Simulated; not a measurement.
# Calculated records

NiH2S2 (model structure) sheet: optical absorption. The cell holds 5 atoms: 1 Ni, 2 S and 2 H. Its edges and angles: a = 3.687 Å, b = 3.687 Å, c = 19.980 Å, α = 90.0°, β = 90.0°, γ = 60.0°. All O replaced by S in a single layer of NiH2O2. Vacuum lies along c. The calculation used DFT, PBE, plane-wave PAW, default files, scalar-relativistic, independent-particle optical response without local fields (and 2 further levels or steps), with response mesh 12×12×1, line width 0.05 eV, cutoff 420 eV, Gaussian occupations, smearing width 0.02 eV, geometry relaxed, collinear spin, starting moments 1 0 0 0 0 μB in one of its runs. The gap on the path is 0.230 eV. The static polarisability along x is 3.09 Å. The onset (0.5 % absorbance, or the direct gap if higher) is 1.50 eV and the strongest absorbance peak is 6.90 eV. The peak absorbance is 16.1 %. It took 3 runs, 3 min in all on 4 threads of Intel Xeon Platinum 8259CL at 2.50GHz (Skylake/Cascade Lake), shared host (the runs of this entry). At this level (PBE, independent particles) the NiH2S2 sheet has a static in-plane polarisability of 3.09 Å and absorbs 4.7 % of green light at normal incidence. In the base run the highest peak of the absorbance is 16.1 % of normally incident light, at 6.90 eV (E ∥ x, up to 20 eV). The run is spin-polarised, with a total moment of 2.00 μB a cell (absolute 2.08). Values taken over the cell's volume include its vacuum. The program's warnings: optics gap not shown off mesh. Excitons and phonon-assisted transitions are missing, and so are local fields; PBE gaps are as a rule too small, which pulls the onset down and the polarisability up. The magnetic state comes from one start and need not be the lowest.

```
Ni S H
1.0
     3.68736    0.00053    0.00000
     1.84333    3.19355    0.00000
     0.00000    0.00000   19.98000
Ni S H
1 2 2
Cartesian
  1.8373 1.0870 9.9900
  -0.0063 0.0223 11.1212
  3.6808 2.1517 8.8588
  3.6811 0.0230 12.4803
  3.6807 2.1518 7.4997
```

[Logs are printed without paths, hosts, clocks, repeated set-up lines and the standing remarks that a program may print on its own settings, such as how far it seeks lower states.]

[Hosts, paths, dates, database ids (printed as entryN), source tags and the programs' standing remarks are cut or masked in the printed files.]
